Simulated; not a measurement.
## WO2 (model structure): what the settings do to the optical spectrum

How far do the settings move the optical read-outs of WO2 (model structure)? The structure is a model built here, which may or may not match a known phase.

Main program and level: unnamed code; DFT, PBE, plane-wave PAW, default files, scalar-relativistic, independent-particle optical response without local fields.

Report form: the programs' logs are mostly left out.

## Step 1: The starting structure

The cell holds 3 atoms: 1 W and 2 O. Cell: a = 2.583 Å, b = 2.583 Å, c = 28.861 Å, α = 90.0°, β = 90.0°, γ = 120.0°. All S replaced by O in a single layer of WS2. Vacuum lies along c. The height across the vacuum is the one that the program set for its solve, not the one typed.

## Step 2: Relaxation

The structure was built or cut out here, so it is relaxed before any spectrum is computed.

This step: DFT, PBE, plane-wave PAW, default files, scalar-relativistic, relaxation.

The input, input.yaml:

```yaml
crystal:
  lattice:
    - [2.58275601, 0.0, 0.0]
    - [-1.29137801, 2.23673232, 0.0]
    - [0.0, 0.0, 19.11892362]
  atoms:
    - { symbol: W, position: [0.66666667, 0.33333333, 0.5] }
    - { symbol: O, position: [0.0, 0.0, 0.56617403] }
    - { symbol: O, position: [0.0, 0.0, 0.43382597] }
  periodic: [true, true, false]
kpoints:
  mp_grid: { grid: [12, 12, 1] }
scf:
  occupations: { method: fermi_dirac, width: 0.05 }
hamiltonian:
  xc: pbe
  pseudopotentials: { kind: paw }
output:
  forces: true
  stress: true
relax:
  f_tol: 0.02
  max_steps: 50
  cell: {}
```

The run is started by

```console
dft run input.yaml --threads 4 --pin off --max-ram 8192MiB --backend cpu --events-out ev --progress --plain --runs-dir out
```

Run time: 40 s. Hardware: 4 threads of Arm Neoverse N1, shared host; peak memory 0.44 GiB.

With the open boundary the program solves in a cell lengthened to 28.9 Å along the normal; volumes below are of that cell.

Step by step:

| step | energy less that of the first step (eV) | largest force component (eV/Å) | volume (Å³) |
| --- | --- | --- | --- |
| 1 | 0.0000 | 1.8410 | 166.73 |
| 2 | -1.1960 | 0.5286 | 183.46 |
| 3 | -1.4585 | 0.1706 | 195.15 |
| 4 | -1.4698 | 0.0416 | 198.20 |
| 5 | -1.4697 | 0.0059 | 198.54 |
| 6* | -1.5542 | 0.0199 | 198.54 |
| 7 | -1.5574 | 0.0015 | 200.49 |
| 8 | -1.5572 | 0.0029 | 200.76 |
| 9* | -1.5591 | 0.0034 | 200.76 |

Relaxation steps marked * repeat the geometry before them on a plane-wave basis chosen anew for their cell, so energy and pressure can jump there.

Forces are held to the 12 operations that the run works with; a distortion that breaks them can't arise in this run.

| cell as run | before | after | change |
| --- | --- | --- | --- |
| a (Å) | 2.583 | 2.834 | +9.7 % |
| b (Å) | 2.583 | 2.834 | +9.7 % |

The atoms that moved most (Å, along periodic axes as changes of fractional coordinates times the final cell, across vacuum about the mean position):

| atom | dx | dy | dz | length |
| --- | --- | --- | --- | --- |
| O2 | 0.000 | 0.000 | -0.029 | 0.029 |
| O3 | 0.000 | 0.000 | 0.029 | 0.029 |

The relaxed structure:

```xyz
3
Lattice="2.8341 0.0000 0.0000 -1.4171 2.4544 0.0000 0.0000 0.0000 28.8607" Properties=species:S:1:pos:R:3
W     1.4171    0.8181    9.5595
O     0.0000    0.0000   10.7952
O     0.0000    0.0000    8.3237
```

The relaxation ends with a largest force component of 0.0034 eV/Å.

## Step 3: Spectrum

The spectrum is a sum over vertical transitions between filled and empty bands at the fixed density, so many empty bands are needed.

This step: DFT, PBE, plane-wave PAW, default files, scalar-relativistic, independent-particle optical response without local fields.

The input, input.yaml:

```yaml
crystal:
  lattice:
    - [2.834118549, 3.2e-09, 0.0]
    - [-1.4170592772, 2.4544186592, 0.0]
    - [0.0, 0.0, 17.47]
  atoms:
    - { symbol: W, position: [0.6666666667, 0.3333333333, 0.5] }
    - { symbol: O, position: [0.0, 0.0, 0.5707376637] }
    - { symbol: O, position: [0.0, 0.0, 0.4292623363] }
kpoints:
  mp_grid: { grid: [11, 11, 1] }
scf:
  occupations: { method: fixed }
hamiltonian:
  xc: pbe
  pseudopotentials: { kind: paw }
output:
  optics:
    e_range: [0, 15]
    de: 0.05
    sigma: 0.1
    nscf_kmesh: { grid: [21, 21, 1] }
    bands: { spectra_wanted_up_to: 15 }
```

Wall time 48 s (4 threads); peak memory 0.75 GiB.

Read-outs, printed or worked out from the files:

```
static polarisability along x                         : 4.303 Å
onset (0.5 % absorbance, or the direct gap if higher) : 1.902 eV
strongest absorbance peak                             : 8.914 eV
peak absorbance                                       : 25.15 %
least direct gap on the mesh                          : 1.902 eV
bands summed                                          : 38
spectra valid up to                                   : 20.17 eV
program's estimate of the k-sum error in Im epsilon   : 0.07 %
electrons in the f-sum                                : 17.00
```

The absorbance of the free sheet, E ∥ x or y has structure finer than the step of the table below, so its rows give means over 0.5 eV, whole bins alone (the curve runs from 0 to 15 eV). Peaks (eV: height): 4.70: 22.2, 5.15: 10.9, 5.95: 11.6, 7.70: 19.9, 8.90: 25.1.

Table of absorbance of the free sheet, E ∥ x or y by photon energy; means over each step:

| photon energy (eV) | absorbance of the free sheet, E ∥ x or y (%) |
| --- | --- |
| 1.0 | 0 |
| 1.5 | 0.00504 |
| 2.0 | 3.29 |
| 2.5 | 4.08 |
| 3.0 | 6.67 |
| 3.5 | 9.14 |
| 4.0 | 11.1 |
| 4.5 | 17.4 |
| 5.0 | 10.1 |
| 5.5 | 5.88 |
| 6.0 | 8.72 |
| 6.5 | 4.09 |
| 7.0 | 7.39 |
| 7.5 | 16.5 |
| 8.0 | 16.9 |
| 8.5 | 18.3 |
| 9.0 | 20.6 |
| 9.5 | 13.4 |
| 10.0 | 10.2 |
| 10.5 | 6.67 |
| 11.0 | 5.34 |
| 11.5 | 5.09 |
| 12.0 | 4.22 |
| 12.5 | 4.08 |
| 13.0 | 3.37 |
| 13.5 | 3.24 |
| 14.0 | 3.14 |
| 14.5 | 3.41 |

## Step 4: Line width, 0.3 eV

The broadening is typed; it stands in for lifetimes and for the finite mesh, and it sets peak heights.

input.yaml, as its differences from that of step 3:

```diff
@@ -20,3 +20,3 @@
     de: 0.05
-    sigma: 0.1
+    sigma: 0.3
     nscf_kmesh: { grid: [21, 21, 1] }
```

It took 34 s on 4 threads; peak memory 0.69 GiB.

Numbers from this step:

| Property | Result |
| --- | --- |
| static polarisability along x | 4.315 Å |
| strongest absorbance peak | 8.857 eV |
| peak absorbance | 21.17 % |
| bands summed | 40 |
| spectra valid up to | 20.52 eV |
| program's estimate of the k-sum error in Im epsilon | 0.75 % |
| electrons in the f-sum | 17.26 |

The absorbance of the free sheet has structure finer than the step of the table below, so its rows give means over 0.5 eV, whole bins alone (the curve runs from 0 to 15 eV). Peaks (eV: height): base run 4.70: 22.2, 5.15: 10.9, 5.95: 11.6, 7.70: 19.9, 8.90: 25.1; line width, 0.3 eV 4.60: 16.9, 8.85: 21.2.

The runs together. Table of absorbance of the free sheet by photon energy; means over each step:

| photon energy (eV) | base run (%) | line width, 0.3 eV (%) |
| --- | --- | --- |
| 1.0 | 0 | 4.6e-4 |
| 1.5 | 0.00504 | 0.260 |
| 2.0 | 3.29 | 2.93 |
| 2.5 | 4.08 | 4.27 |
| 3.0 | 6.67 | 6.61 |
| 3.5 | 9.14 | 9.13 |
| 4.0 | 11.1 | 11.3 |
| 4.5 | 17.4 | 15.8 |
| 5.0 | 10.1 | 11.4 |
| 5.5 | 5.88 | 6.89 |
| 6.0 | 8.72 | 7.67 |
| 6.5 | 4.09 | 4.92 |
| 7.0 | 7.39 | 7.96 |
| 7.5 | 16.5 | 15.8 |
| 8.0 | 16.9 | 17.1 |
| 8.5 | 18.3 | 18.6 |
| 9.0 | 20.6 | 19.8 |
| 9.5 | 13.4 | 13.9 |
| 10.0 | 10.2 | 10.2 |
| 10.5 | 6.67 | 6.95 |
| 11.0 | 5.34 | 5.45 |
| 11.5 | 5.09 | 5.01 |
| 12.0 | 4.22 | 4.35 |
| 12.5 | 4.08 | 4.00 |
| 13.0 | 3.37 | 3.42 |
| 13.5 | 3.24 | 3.24 |
| 14.0 | 3.14 | 3.17 |
| 14.5 | 3.41 | 3.43 |

The static polarisability goes from 4.30 to 4.32 Å, the least direct gap stays at 1.90 eV, the onset stays at 1.90 eV and the strongest peak goes from 8.91 to 8.86 eV, in 71 % of the base run's time.

## Step 5: Outcome

| Item | Value |
| --- | --- |
| static polarisability along x | 4.30 Å |
| onset (0.5 % absorbance, or the direct gap if higher) | 1.90 eV |
| strongest absorbance peak | 8.91 eV |
| peak absorbance | 25.2 % |

**Reading.** The static polarisability changes by under 1 % in “line width, 0.3 eV”. Lines 0.1 eV wide carry a tail of absorption under the direct gap, past the threshold already at 1.81 eV. Excitons and phonon-assisted transitions are missing, and so are local fields; PBE gaps are as a rule too small, which pulls the onset down and the polarisability up. In the base run ε includes the program's bounded estimate of what the bands above those summed add. Spin-orbit coupling is left out although heavy atoms are present. In the base run the cell is 17.5 Å high, and the in-plane polarisability is (ε − 1) times that height over 4π; a run in another cell uses its own height.

[Logs are printed without paths, hosts, clocks, repeated set-up lines and the standing remarks that a program may print on its own settings, such as how far it seeks lower states.]

[Hosts, paths, dates, database ids (printed as entryN), source tags and the programs' standing remarks are cut or masked in the printed files.]
